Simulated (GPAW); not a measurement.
**A GW chain in GPAW: AgBr (Fm-3m)**

Aim: the G0W0 gap of AgBr (Fm-3m) on PBE, step by step.

Program: GPAW 26.7.0. Level of theory: PBE and many-body steps on it, plane waves. Results are calculated unless marked as measured.

Most raw output is cut from this account.

The database entry behind the starting cell differs from later determinations by our own check (about 0.6 % short of the room-temperature cell), so it need not match the best structure at ambient conditions.

### Step 1. Set-up

Symmetry: Fm-3m, No. 225, cubic system. The conventional cell has a = 5.740 Å, b = 5.740 Å, c = 5.740 Å, α = 90.00°, β = 90.00°, γ = 90.00°. Nearest to Ag lie 6 Br at 2.87 Å. Nearest to Br lie 6 Ag at 2.87 Å. Farther neighbours and most contacts between anions are not listed.

The cell and positions come from the Crystallography Open Database and are kept as given unless a step says otherwise.

### Step 2. Ground state

This step: GPAW 26.7.0; DFT, PBE, plane waves, PAW.

The ground-state density comes first.

File run.py:

```python
import json
import numpy as np
from gpaw.mpi import world
from ase import Atoms
from gpaw import GPAW, PW, FermiDirac

atoms = Atoms(['Ag', 'Br'],
    cell=[[0.0000000000, 2.8701500000, 2.8701500000],
      [2.8701500000, 0.0000000000, 2.8701500000],
      [2.8701500000, 2.8701500000, 0.0000000000]],
    scaled_positions=[[0.0000000000, 0.0000000000, 0.0000000000],
      [0.5000000000, 0.5000000000, 0.5000000000]],
    pbc=(True, True, True))
calc = GPAW(mode=PW(450),
    xc='PBE',
    kpts={'size': (8, 8, 8), 'gamma': True},
    occupations=FermiDirac(0.001),
    nbands=-7,
    convergence={'density': 1e-6, 'bands': -3},
    maxiter=100,
    txt='gs.txt')
atoms.calc = calc
res = {'energy': atoms.get_potential_energy()}
kpts = calc.get_ibz_k_points()
res['kpts'] = kpts
res['eigenvalues'] = [calc.get_eigenvalues(kpt=k) for k in range(len(kpts))]
res['n_electrons'] = calc.get_number_of_electrons()
calc.write('gs.gpw')

if world.rank == 0:
    with open('result.json', 'w') as f:
        json.dump(res, f, default=lambda x: x.tolist())
```

Launch:

```bash
$ mpirun -n 4 gpaw python run.py
```

Wall time 5.7 s (4 MPI ranks of Arm Neoverse V1, shared host); peak memory 0.61 GiB.

This step gave:

- total energy: -5.072 eV
- gap: 0.6548 eV
- k of the valence top: 0.5, 0.5, 0.5
- k of the conduction bottom: 0, 0, 0
- least direct gap: 2.615 eV

The gap is indirect, with the least direct gap 1.96 eV higher.

### Step 3. Bands along the symmetry lines

Levels along a band path, at the cheap level, show where the edges lie and whether the meshes to come will hold them.

File run.py:

```python
import json
import numpy as np
from gpaw.mpi import world
from gpaw import GPAW

path = [[0.000000, 0.000000, 0.000000],
    [0.062500, 0.000000, 0.062500],
    [0.125000, 0.000000, 0.125000],
    [0.187500, 0.000000, 0.187500],
    [0.250000, 0.000000, 0.250000],
    [0.312500, 0.000000, 0.312500],
    [0.375000, 0.000000, 0.375000],
    [0.437500, 0.000000, 0.437500],
    [0.500000, 0.000000, 0.500000],
    [0.515625, 0.031250, 0.515625],
    [0.531250, 0.062500, 0.531250],
    [0.546875, 0.093750, 0.546875],
    [0.562500, 0.125000, 0.562500],
    [0.578125, 0.156250, 0.578125],
    [0.593750, 0.187500, 0.593750],
    [0.609375, 0.218750, 0.609375],
    [0.625000, 0.250000, 0.625000],
    [0.375000, 0.375000, 0.750000],
    [0.328125, 0.328125, 0.656250],
    [0.281250, 0.281250, 0.562500],
    [0.234375, 0.234375, 0.468750],
    [0.187500, 0.187500, 0.375000],
    [0.140625, 0.140625, 0.281250],
    [0.093750, 0.093750, 0.187500],
    [0.046875, 0.046875, 0.093750],
    [0.000000, 0.000000, 0.000000],
    [0.062500, 0.062500, 0.062500],
    [0.125000, 0.125000, 0.125000],
    [0.187500, 0.187500, 0.187500],
    [0.250000, 0.250000, 0.250000],
    [0.312500, 0.312500, 0.312500],
    [0.375000, 0.375000, 0.375000],
    [0.437500, 0.437500, 0.437500],
    [0.500000, 0.500000, 0.500000],
    [0.500000, 0.468750, 0.531250],
    [0.500000, 0.437500, 0.562500],
    [0.500000, 0.406250, 0.593750],
    [0.500000, 0.375000, 0.625000],
    [0.500000, 0.343750, 0.656250],
    [0.500000, 0.312500, 0.687500],
    [0.500000, 0.281250, 0.718750],
    [0.500000, 0.250000, 0.750000],
    [0.500000, 0.218750, 0.718750],
    [0.500000, 0.187500, 0.687500],
    [0.500000, 0.156250, 0.656250],
    [0.500000, 0.125000, 0.625000],
    [0.500000, 0.093750, 0.593750],
    [0.500000, 0.062500, 0.562500],
    [0.500000, 0.031250, 0.531250],
    [0.500000, 0.000000, 0.500000]]
calc = GPAW('gs.gpw').fixed_density(kpts=path,
    symmetry='off',
    nbands=22,
    convergence={'bands': 18},
    txt='bands.txt')
res = {}
kpts = calc.get_ibz_k_points()
res['kpts'] = kpts
res['eigenvalues'] = [calc.get_eigenvalues(kpt=k) for k in range(len(kpts))]
res['n_electrons'] = calc.get_number_of_electrons()

if world.rank == 0:
    with open('result.json', 'w') as f:
        json.dump(res, f, default=lambda x: x.tolist())
```

Launch:

```bash
$ mpirun -n 4 gpaw python run.py
```

Elapsed: 6.2 s, on 4 MPI ranks; peak memory 0.65 GiB; 24 s of CPU time.

Numbers from this step:

```yaml
gap: 0.6548 eV
k_of_the_valence_top: 0.5, 0.5, 0.5
k_of_the_conduction_bottom: 0, 0, 0
least_direct_gap: 2.615 eV
```

The gap is 0.655 eV, as in the run before at this level.

The electronic bands at the labelled points (eV, zero at the top of the highest filled band):

```
    point  band 9  band 10  band 11  band 12  band 13  band 14  band 15  band 16
        Γ   -2.80    -1.96    -1.96    -1.96     0.65     9.92     9.92     9.92
  halfway   -2.72    -1.88    -1.88    -1.65     3.27     6.67     7.83     9.48
        X   -2.64    -2.39    -2.39    -2.28     1.58     7.06     9.05    11.06
  halfway   -2.40    -2.34    -2.13    -2.00     2.00     7.06     8.79    10.41
        U   -2.44    -2.22    -2.02    -1.21     2.95     6.82     8.22     9.17
jump to K   -2.44    -2.22    -2.02    -1.21     2.95     6.82     8.22     9.17
  halfway   -2.56    -2.06    -1.80    -0.22     3.77     6.47     7.46     7.79
        Γ   -2.80    -1.96    -1.96    -1.96     0.65     9.92     9.92     9.92
  halfway   -2.65    -2.32    -0.78    -0.78     2.86     7.15     8.23     8.23
        L   -2.49    -2.15     0.00     0.00     3.71     6.58     6.74     6.74
  halfway   -2.48    -2.20    -1.20    -0.62     4.48     5.23     7.81     7.91
        W   -2.37    -2.29    -2.29    -1.54     3.77     7.13     7.66     7.66
  halfway   -2.39    -2.38    -2.33    -1.78     2.44     7.15     8.56     9.11
        X   -2.64    -2.39    -2.39    -2.28     1.58     7.06     9.05    11.06
```

### Step 4. Empty states on the mesh, 6×6×6 mesh, 258 bands

The sums over transitions need many empty states on a uniform mesh; this step solves for them.

File run.py:

```python
import json
import numpy as np
from gpaw.mpi import world
from gpaw import GPAW

calc = GPAW('gs.gpw').fixed_density(kpts={'size': (6, 6, 6), 'gamma': True},
    parallel={'domain': 1, 'band': 1},
    txt='nscf.txt')
calc.diagonalize_full_hamiltonian(nbands=258)
calc.write('full.gpw', mode='all')
res = {}
kpts = calc.get_ibz_k_points()
res['kpts'] = kpts
res['eigenvalues'] = [calc.get_eigenvalues(kpt=k) for k in range(len(kpts))]
res['n_electrons'] = calc.get_number_of_electrons()

if world.rank == 0:
    with open('result.json', 'w') as f:
        json.dump(res, f, default=lambda x: x.tolist())
```

Launch:

```bash
$ mpirun -n 4 gpaw python run.py
```

The job ended after 9.9 s (4 MPI ranks; peak memory 1.1 GiB).

Numbers from this step:

```yaml
gap: 0.6548 eV
k_of_the_valence_top: 0.5, 0.5, 0.5
k_of_the_conduction_bottom: 0, 0, 0
least_direct_gap: 2.615 eV
k_points_computed: 16
lowest_point_of_the_top_converged_band_above_the_valence_top: 156.4810 eV
```

On this mesh the gap is 0.655 eV.

### Step 5. Screening and self-energy, 6×6×6 mesh, 248 bands, screening to 175 eV

Now the one-shot GW correction: screening in the RPA, then the self-energy of the levels asked for.

This step: G0W0 on PBE, plane waves, PAW.

File run.py:

```python
import json
import numpy as np
from gpaw.mpi import world
from gpaw.response.g0w0 import G0W0

gw = G0W0('full.gpw',
    filename='gw',
    kpts=[0, 15],
    bands=(10, 14),
    ecut=175,
    nbands=248,
    integrate_gamma='WS',
    ppa=True)
gw.calculate()
res = {mode: {k: v for k, v in r.items() if k != 'sigma_eskwn'}
       for mode, r in gw.all_results.items()}

if world.rank == 0:
    with open('result.json', 'w') as f:
        json.dump(res, f, default=lambda x: x.tolist())
```

Launch:

```bash
$ mpirun -n 4 gpaw python run.py
```

Run time: 5.1 min. Hardware: 4 MPI ranks; peak memory 1.5 GiB; 20 min of CPU time.

This step gave:

```yaml
g0w0_gap_on_the_points_computed: 1.545 eV
least_direct_g0w0_gap_on_the_computed_points: 3.872 eV
z_at_the_valence_top: 0.7963
z_at_the_conduction_bottom: 0.8257
starting_gap_on_the_mesh: 0.6548 eV
k_of_the_valence_top: 0.5, 0.5, 0.5
k_of_the_conduction_bottom: 0, 0, 0
```

The gap on the mesh goes from 0.65 eV to 1.55 eV, a correction of +0.89 eV.

Limits: finite bands, cutoff and mesh; d shell near the gap, gap tends to lie low; no spin-orbit coupling. v1 is the top filled band, c1 the lowest empty one. Levels before and after the correction, in eV, zero at the valence-band top of each column:

|  | conduction bottom | valence top |
| --- | --- | --- |
| Kohn-Sham | 0.65 | 0.00 |
| G0W0 | 1.55 | 0.00 |

|  | level | energy (eV) |
| --- | --- | --- |
| Kohn-Sham | Γ v2-v1 | -1.960 |
| Kohn-Sham | Γ c1 | 0.655 |
| Kohn-Sham | Γ c2 | 9.923 |
| Kohn-Sham | (0.5 0.5 0.5) v2-v1 | 0.000 |
| Kohn-Sham | (0.5 0.5 0.5) c1 | 3.713 |
| Kohn-Sham | (0.5 0.5 0.5) c2 | 6.581 |
| G0W0 | Γ v2-v1 | -2.327 |
| G0W0 | Γ c1 | 1.545 |
| G0W0 | Γ c2 | 10.998 |
| G0W0 | (0.5 0.5 0.5) v2-v1 | 0.000 |
| G0W0 | (0.5 0.5 0.5) c1 | 4.468 |
| G0W0 | (0.5 0.5 0.5) c2 | 8.073 |

### Step 6. Where the time went

Times are wall times on 4 MPI ranks of Arm Neoverse V1, shared host, good to a factor of about two.

| step | time | share | memory (GiB) |
| --- | --- | --- | --- |
| ground state | 5.7 s | 2 % | 0.61 |
| bands along the symmetry lines | 6.2 s | 2 % | 0.65 |
| empty states on the mesh | 9.9 s | 3 % | 1.1 |
| screening and self-energy | 5.1 min | 93 % | 1.5 |

### Step 7. What came out

- PBE gap: 0.65 eV, indirect
- G0W0 gap on the mesh: 1.55 eV
- GW settings: 6×6×6 mesh, 248 bands, screening to 175 eV, Godby-Needs plasmon pole
- known limits: not at the basis limit; d shell near the gap, gap tends to lie low; no spin-orbit coupling

What this shows: G0W0 moves the gap on the mesh from 0.65 eV to 1.55 eV (+0.89 eV), with Z of 0.80 and 0.83 at the edges. Only 2 of the mesh's irreducible points were corrected, so a valley elsewhere could overtake. The dearest step here is «screening and self-energy». Bands and cutoff are finite, so the gap is not at the basis limit. The miss can reach some tenths of an eV and take either sign; the mesh is an error of its own. These stock PAW sets were not made for GW; the filled d or f shell of Br lies in the frozen core, which bears on start and correction. In the G0W0 run levels were corrected at 2 k points alone, so a gap called «on the mesh» is the least over those, and an edge elsewhere would be missed. A d shell, filled or nearly so, lies near the gap. One-shot GW converges very slowly in bands there, not always from below, and on a semilocal start the gap tends to come out low; starts rich in exact exchange can overshoot instead. The many-body steps are scalar-relativistic: spin-orbit coupling is not in them.

[Paths, hosts, dates, memory and timing lines, banners, echoed tables and standing remarks are left out of the program output.]

[Logs are printed without paths, hosts, clocks, repeated set-up lines and the standing remarks that a program may print on its own settings, such as how far it seeks lower states.]

[Runs of the session that timed out or met a known fault of the program may be left out.]

[Hosts, paths, dates, database ids (printed as entryN), source tags and the programs' standing remarks are cut or masked in the printed files.]
